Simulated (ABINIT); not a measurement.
## A GW run on TaAgO3 (R3c) in ABINIT, with inputs changed

Aim: change inputs of a GW run on TaAgO3 (R3c) and see what moves.

Program: ABINIT 10.8.3. Level of theory: LDA and many-body steps on it, plane waves. Results are calculated unless marked as measured.

**1. The starting structure**

It takes space group R3c (No. 161, trigonal). Conventional cell: a = 5.528 Å, b = 5.528 Å, c = 13.716 Å, α = 90.00°, β = 90.00°, γ = 120.00°. Nearest to Ta lie 6 O at 1.94 to 2.03 Å. Ag has 3 O at 2.46 Å nearest. Nearest to O lie 2 Ta at 1.94 to 2.03 Å and 1 Ag at 2.46 Å. Farther neighbours and most contacts between anions are not listed.

The cell and positions come from the Crystallography Open Database and are kept as given unless a step says otherwise. Spin-orbit coupling is left out unless a step names it.

**2. Screening, 4×4×4 mesh, 167 bands, screening to 114.3 eV**

This step: ABINIT 10.8.3; RPA screening on LDA, plane waves, norm-conserving pseudopotentials.

The RPA dielectric matrix is built and inverted for each q.

File run.abi:

```
acell 3*1.0 Angstrom
rprim 
  2.764050000011 1.595825011582 4.571966666692
  -2.764050000011 1.595825011582 4.571966666692
  -0.000000000000 -3.191650023098 4.571966666716
ntypat 3
znucl 73 47 8
natom 10
typat 1 1 2 2 3 3 3 3 3 3
xred 
  0.000000000000 0.000000000000 0.000000000000
  0.500000000000 0.500000000000 0.500000000000
  0.249200000000 0.249200000000 0.249200000000
  0.749200000000 0.749200000000 0.749200000000
  0.810800000000 0.700900000000 0.241300000000
  0.241300000000 0.810800000000 0.700900000000
  0.700900000000 0.241300000000 0.810800000000
  0.741300000000 0.200900000000 0.310800000000
  0.200900000000 0.310800000000 0.741300000000
  0.310800000000 0.741300000000 0.200900000000
pp_dirpath "pseudos"
pseudos "Ta.upf, Ag.upf, O.upf"
ecut 39
ngkpt 4 4 4
nshiftk 1
shiftk 0 0 0
kptopt 1
chksymbreak 0
istwfk *1
occopt 1
irdwfk 1
optdriver 3
nband 167
ecuteps 4.2
inclvkb 2
awtr 1
symchi 1
indata_prefix "in"
outdata_prefix "out"
tmpdata_prefix "tmp"
```

The run is started by

```bash
$ OMP_NUM_THREADS=1 mpirun -n 4 abinit run.abi > log
```

Log:

```text
.Version 10.8.3 of ABINIT. v10.8.2 released Aug 2026.

 Symmetries : space group R3 c (#161); Bravais hR (rhombohedral)
[... echo of the input left out ...]
== DATASET  1 ==================================================================
-   mpi_nproc: 4, omp_nthreads: 1 (-1 if OMP is not activated)

--- !DatasetInfo
iteration_state: {dtset: 1, }
dimensions: {natom: 10, nkpt: 13, mband: 167, nsppol: 1, nspinor: 1, nspden: 1, mpw: 9534, }
cutoff_energies: {ecut:  39.0, pawecutdg:  -1.0, }
electrons: {nelect:   1.00000000E+02, charge:   0.00000000E+00, occopt:   1.00000000E+00, tsmear:   1.00000000E-02, }

 SCREENING: Calculation of the susceptibility and dielectric matrices

 Based on a program developped by R.W. Godby, V. Olevano, G. Onida, and L. Reining.
 Incorporated in ABINIT by V. Olevano, G.-M. Rignanese, and M. Torrent.
.Using double precision arithmetic ; gwpc =  8

[... cell and pseudopotentials left out ...]
--------------------------------------------------------------------------------

 ==== K-mesh for the wavefunctions ====
 Number of points in the irreducible wedge :    13
[... list of points left out ...]
 Together with  6 symmetry operations and time-reversal symmetry
 yields    64 points in the full Brillouin Zone.

 ==== Q-mesh for the screening function ====
 Number of points in the irreducible wedge :    13
[... list of points left out ...]
 Together with  6 symmetry operations and time-reversal symmetry
 yields    64 points in the full Brillouin Zone.

 setmesh: FFT mesh size selected  =    40x   40x   40
          total number of points  =        64000

 vcoul_init : cutoff-mode = AUXILIARY_FUNCTION
 q-points for optical limit:   1
     1)      0.000010    0.000020    0.000030

- screening: taking advantage of time-reversal symmetry
- Maximum band index for partially occupied states nbvw = 50
- Remaining bands to be divided among processors   nbcw = 117
- Number of bands treated by each node ~29

 Number of electrons calculated from density =  100.0000; Expected =  100.0000
 average of density, n =  0.122467
 r_s =    1.2492
 omega_plasma =   33.7571 [eV]

 calculating chi0 at frequencies [eV] :
  1    0.000000E+00    0.000000E+00
  2    0.000000E+00    3.375706E+01

--------------------------------------------------------------------------------
  q-point number  1        q = ( 0.000000, 0.000000, 0.000000) [r.l.u.]
--------------------------------------------------------------------------------
[... chi0 elements left out ...]
 For q-point:  0.000010 0.000020 0.000030
  dielectric constant =   6.7249
  dielectric constant without local fields =   7.0627

  Average fulfillment of the sum rule on Im[epsilon] for q-point    1 :     50.20  [%]
[... wings left out ...]
  q-point number  2        q = ( 0.250000, 0.000000, 0.000000) [r.l.u.]
--------------------------------------------------------------------------------
[... chi0 elements left out ...]
  Average fulfillment of the sum rule on Im[epsilon] for q-point    2 :     61.97  [%]

 [... 11 further q-points ...]
```

Elapsed: 19 min, on 4 MPI ranks of Arm Neoverse V1, shared host; peak memory 5.6 GiB.

Numbers from this step:

```
ε∞ with local fields, on this mesh, along the program's q direction : 6.725
the same without local fields                                       : 7.063
plasma frequency                                                    : 33.76 eV
plane waves in the screening matrix                                 : 331
```

Local fields lower ε∞ by 5 %.

**3. Base**

The self-energy is evaluated for the states that the input lists, and the levels follow from it, in one-shot runs by the linearised quasiparticle equation.

This step: G0W0 on LDA, plane waves, norm-conserving pseudopotentials.

Changes to run.abi since step 2:

```diff
@@ -31,8 +31,19 @@
 irdwfk 1
-optdriver 3
+optdriver 4
 nband 167
+gwcalctyp 0
+ecutsigx 39
+symsigma 1
+nkptgw 3
+kptgw 
+  -0.2500000000 0.2500000000 0.2500000000
+  0.5000000000 0.5000000000 0.0000000000
+  0.0000000000 0.0000000000 0.0000000000
+bdgw 
+  49 52
+  49 52
+  49 53
 ecuteps 4.2
-inclvkb 2
-awtr 1
-symchi 1
+irdscr 1
+ppmodel 1
 indata_prefix "in"
```

Log:

```text
.Version 10.8.3 of ABINIT. v10.8.2 released Aug 2026.

 Symmetries : space group R3 c (#161); Bravais hR (rhombohedral)
[... echo of the input left out ...]
== DATASET  1 ==================================================================
-   mpi_nproc: 4, omp_nthreads: 1 (-1 if OMP is not activated)

--- !DatasetInfo
iteration_state: {dtset: 1, }
dimensions: {natom: 10, nkpt: 13, mband: 167, nsppol: 1, nspinor: 1, nspden: 1, mpw: 9534, }
cutoff_energies: {ecut:  39.0, pawecutdg:  -1.0, }
electrons: {nelect:   1.00000000E+02, charge:   0.00000000E+00, occopt:   1.00000000E+00, tsmear:   1.00000000E-02, }

 SIGMA: Calculation of the GW corrections

 Based on a program developped by R.W. Godby, V. Olevano, G. Onida, and L. Reining.
 Incorporated in ABINIT by V. Olevano, G.-M. Rignanese, and M. Torrent.
.Using double precision arithmetic ; gwpc =  8

[... cell and pseudopotentials left out ...]
--------------------------------------------------------------------------------

 ==== K-mesh for the wavefunctions ====
 Number of points in the irreducible wedge :    13
[... list of points left out ...]
 Together with  6 symmetry operations and time-reversal symmetry
 yields    64 points in the full Brillouin Zone.

 ==== Q-mesh for screening function ====
 Number of points in the irreducible wedge :    13
[... list of points left out ...]
 Together with  6 symmetry operations and time-reversal symmetry
 yields    64 points in the full Brillouin Zone.

 vcoul_init : cutoff-mode = AUXILIARY_FUNCTION
 q-points for optical limit:   1
     1)      0.000010    0.000020    0.000030
 setmesh: FFT mesh size selected  =    60x   60x   60
          total number of points  =       216000

 Number of electrons calculated from density =  100.0000; Expected =  100.0000
 average of density, n =  0.122467
 r_s =    1.2492
 omega_plasma =   33.7571 [eV]

 === KS Band Gaps ===
  >>>> For spin  1
   Minimum direct gap =   2.0481 [eV], located at k-point      :   0.5000  0.5000  0.0000
   Fundamental gap    =   1.9763 [eV], Top of valence bands at :  -0.2500  0.2500  0.2500
                                       Bottom of conduction at :   0.5000  0.5000  0.0000
 SIGMA fundamental parameters:
 PLASMON POLE MODEL  1
 number of plane-waves for SigmaX                 9481
 number of plane-waves for SigmaC and W            331
 number of plane-waves for wavefunctions          9481
 number of bands                                   167
 number of independent spin polarizations            1
 number of spinorial components                      1
 number of k-points in IBZ                          13
 number of q-points in IBZ                          13
 number of symmetry operations                       6
 number of k-points in BZ                           64
 number of q-points in BZ                           64
 number of frequencies for dSigma/dE                 9
 frequency step for dSigma/dE [eV]                0.25
 number of omega for Sigma on real axis              0
 max omega for Sigma on real axis  [eV]           0.00
 zcut for avoiding poles [eV]                     0.10

 EPSILON^-1 parameters (SCR file):
 dimension of the eps^-1 matrix on file            331
 dimension of the eps^-1 matrix used               331
 number of plane-waves for wavefunctions          9481
 number of bands                                   167
 number of q-points in IBZ                          13
 number of frequencies                               2
 number of real frequencies                          1
 number of imag frequencies                          1

 matrix elements of self-energy operator (all in [eV])

 Perturbative Calculation

--- !SelfEnergy_ee
iteration_state: {dtset: 1, }
kpoint     : [  -0.250,    0.250,    0.250, ]
spin       : 1
KS_gap     :    2.726
QP_gap     :    4.628
Delta_QP_KS:    1.902
data: !SigmaeeData |
     Band     E0 <VxcDFT>   SigX SigC(E0)      Z dSigC/dE  Sig(E)    E-E0       E
       49   6.419 -22.885 -28.550   5.236   0.798  -0.254 -23.227  -0.342   6.077
       50   6.582 -23.337 -29.095   5.300   0.799  -0.252 -23.703  -0.365   6.216
       51   9.308 -16.095 -10.350  -3.882   0.825  -0.213 -14.559   1.536  10.844
       52  10.507 -16.597 -10.557  -4.071   0.818  -0.222 -14.986   1.611  12.118

--- !SelfEnergy_ee
iteration_state: {dtset: 1, }
kpoint     : [   0.500,    0.500,    0.000, ]
spin       : 1
KS_gap     :    2.048
QP_gap     :    3.949
Delta_QP_KS:    1.901
data: !SigmaeeData |
     Band     E0 <VxcDFT>   SigX SigC(E0)      Z dSigC/dE  Sig(E)    E-E0       E
       49   6.487 -23.212 -28.902   5.217   0.800  -0.250 -23.590  -0.378   6.109
       50   6.510 -23.311 -29.091   5.296   0.800  -0.251 -23.698  -0.387   6.123
[...]
--- !SelfEnergy_ee
iteration_state: {dtset: 1, }
kpoint     : [   0.000,    0.000,    0.000, ]
spin       : 1
KS_gap     :    2.209
QP_gap     :    3.555
Delta_QP_KS:    1.346
data: !SigmaeeData |
     Band     E0 <VxcDFT>   SigX SigC(E0)      Z dSigC/dE  Sig(E)    E-E0       E
[...]
51   8.631 -14.819  -9.749  -3.601   0.834  -0.199 -13.594   1.225   9.856
       52   8.757 -16.237 -10.688  -3.770   0.830  -0.204 -14.760   1.476  10.233
       53   8.757 -16.237 -10.688  -3.770   0.830  -0.204 -14.760   1.476  10.233

== END DATASET(S) ==============================================================
================================================================================

 -outvars: echo values of variables after computation  --------
           etotal      0.0000000000E+00
            nband         167
             nkpt          13
          spgroup         161
 [... the other variables as echoed above ...]

 Calculation completed.
```

Elapsed: 94 s, on 4 MPI ranks; peak memory 3.6 GiB; 6.3 min of CPU time.

This step gave:

```
G0W0 gap on the points computed              : 3.555 eV
starting gap on the mesh                     : 1.976 eV
k of the valence top                         : 0, 0, 0
k of the conduction bottom                   : 0, 0, 0
Z at the valence top                         : 0.786
Z at the conduction bottom                   : 0.834
least direct G0W0 gap on the computed points : 3.555 eV
```

The gap on the mesh goes from 1.98 eV to 3.55 eV, a correction of +1.58 eV.

**4. Scissors in G**

Changes to run.abi since step 3:

```diff
@@ -48,2 +48,3 @@
 ppmodel 1
+mbpt_sciss 0.5 eV
 indata_prefix "in"
```

Log:

```text
.Version 10.8.3 of ABINIT. v10.8.2 released Aug 2026.

 Symmetries : space group R3 c (#161); Bravais hR (rhombohedral)
[... echo of the input left out ...]
== DATASET  1 ==================================================================
-   mpi_nproc: 4, omp_nthreads: 1 (-1 if OMP is not activated)

--- !DatasetInfo
iteration_state: {dtset: 1, }
dimensions: {natom: 10, nkpt: 13, mband: 167, nsppol: 1, nspinor: 1, nspden: 1, mpw: 9534, }
cutoff_energies: {ecut:  39.0, pawecutdg:  -1.0, }
electrons: {nelect:   1.00000000E+02, charge:   0.00000000E+00, occopt:   1.00000000E+00, tsmear:   1.00000000E-02, }

 SIGMA: Calculation of the GW corrections

 Based on a program developped by R.W. Godby, V. Olevano, G. Onida, and L. Reining.
 Incorporated in ABINIT by V. Olevano, G.-M. Rignanese, and M. Torrent.
.Using double precision arithmetic ; gwpc =  8

[... cell and pseudopotentials left out ...]
--------------------------------------------------------------------------------

 ==== K-mesh for the wavefunctions ====
 Number of points in the irreducible wedge :    13
[... list of points left out ...]
 Together with  6 symmetry operations and time-reversal symmetry
 yields    64 points in the full Brillouin Zone.

 ==== Q-mesh for screening function ====
 Number of points in the irreducible wedge :    13
[... list of points left out ...]
 Together with  6 symmetry operations and time-reversal symmetry
 yields    64 points in the full Brillouin Zone.

 vcoul_init : cutoff-mode = AUXILIARY_FUNCTION
 q-points for optical limit:   1
     1)      0.000010    0.000020    0.000030
 setmesh: FFT mesh size selected  =    60x   60x   60
          total number of points  =       216000

 Number of electrons calculated from density =  100.0000; Expected =  100.0000
[...]
number of plane-waves for wavefunctions          9481
 number of bands                                   167
 number of q-points in IBZ                          13
 number of frequencies                               2
 number of real frequencies                          1
 number of imag frequencies                          1

 matrix elements of self-energy operator (all in [eV])

 Perturbative Calculation

--- !SelfEnergy_ee
iteration_state: {dtset: 1, }
kpoint     : [  -0.250,    0.250,    0.250, ]
spin       : 1
KS_gap     :    2.726
QP_gap     :    4.689
Delta_QP_KS:    1.963
data: !SigmaeeData |
     Band     E0 <VxcDFT>   SigX SigC(E0)      Z dSigC/dE  Sig(E)    E-E0       E
       49   6.419 -22.885 -28.550   5.252   0.798  -0.253 -23.214  -0.329   6.090
       50   6.582 -23.337 -29.095   5.315   0.799  -0.251 -23.691  -0.353   6.228
       51   9.308 -16.095 -10.350  -3.901   0.825  -0.212 -14.485   1.610  10.917
[...]
--- !SelfEnergy_ee
iteration_state: {dtset: 1, }
kpoint     : [   0.500,    0.500,    0.000, ]
spin       : 1
KS_gap     :    2.048
QP_gap     :    4.009
Delta_QP_KS:    1.961
data: !SigmaeeData |
     Band     E0 <VxcDFT>   SigX SigC(E0)      Z dSigC/dE  Sig(E)    E-E0       E
[...]
--- !SelfEnergy_ee
iteration_state: {dtset: 1, }
kpoint     : [   0.000,    0.000,    0.000, ]
spin       : 1
KS_gap     :    2.209
QP_gap     :    3.607
Delta_QP_KS:    1.399
data: !SigmaeeData |
     Band     E0 <VxcDFT>   SigX SigC(E0)      Z dSigC/dE  Sig(E)    E-E0       E
[...]
52   8.757 -16.237 -10.688  -3.788   0.831  -0.203 -14.690   1.547  10.304
       53   8.757 -16.237 -10.688  -3.788   0.831  -0.203 -14.690   1.547  10.304

== END DATASET(S) ==============================================================
================================================================================

 -outvars: echo values of variables after computation  --------
           etotal      0.0000000000E+00
            nband         167
             nkpt          13
          spgroup         161
 [... the other variables as echoed above ...]

 Calculation completed.
```

The job ended after 95 s (4 MPI ranks; peak memory 3.5 GiB).

Numbers from this step:

| Item | Value |
| --- | --- |
| G0W0 gap on the points computed | 3.607 eV |
| starting gap on the mesh | 1.976 eV |
| k of the valence top | 0, 0, 0 |
| k of the conduction bottom | 0, 0, 0 |
| Z at the valence top | 0.786 |
| Z at the conduction bottom | 0.835 |
| least direct G0W0 gap on the computed points | 3.607 eV |

(Part 1 of 2 ends here.)

[Paths, hosts, dates, memory and timing lines, banners, echoed tables and standing remarks are left out of the program output.]

[Logs are printed without paths, hosts, clocks, repeated set-up lines and the standing remarks that a program may print on its own settings, such as how far it seeks lower states.]

[Runs of the session that timed out or met a known fault of the program may be left out.]

[Hosts, paths, dates, database ids (printed as entryN), source tags and the programs' standing remarks are cut or masked in the printed files.]

[G0W0 gaps are taken among the corrected bands and points alone; a level outside them can change the order at an edge.]

[Where the unnamed code stands beside ABINIT at settings called matched, ABINIT's density can come from a denser mesh and the files from another edition; pairs whose starting gaps differed by over 0.03 eV were left out, so agreement reads better than it is.]
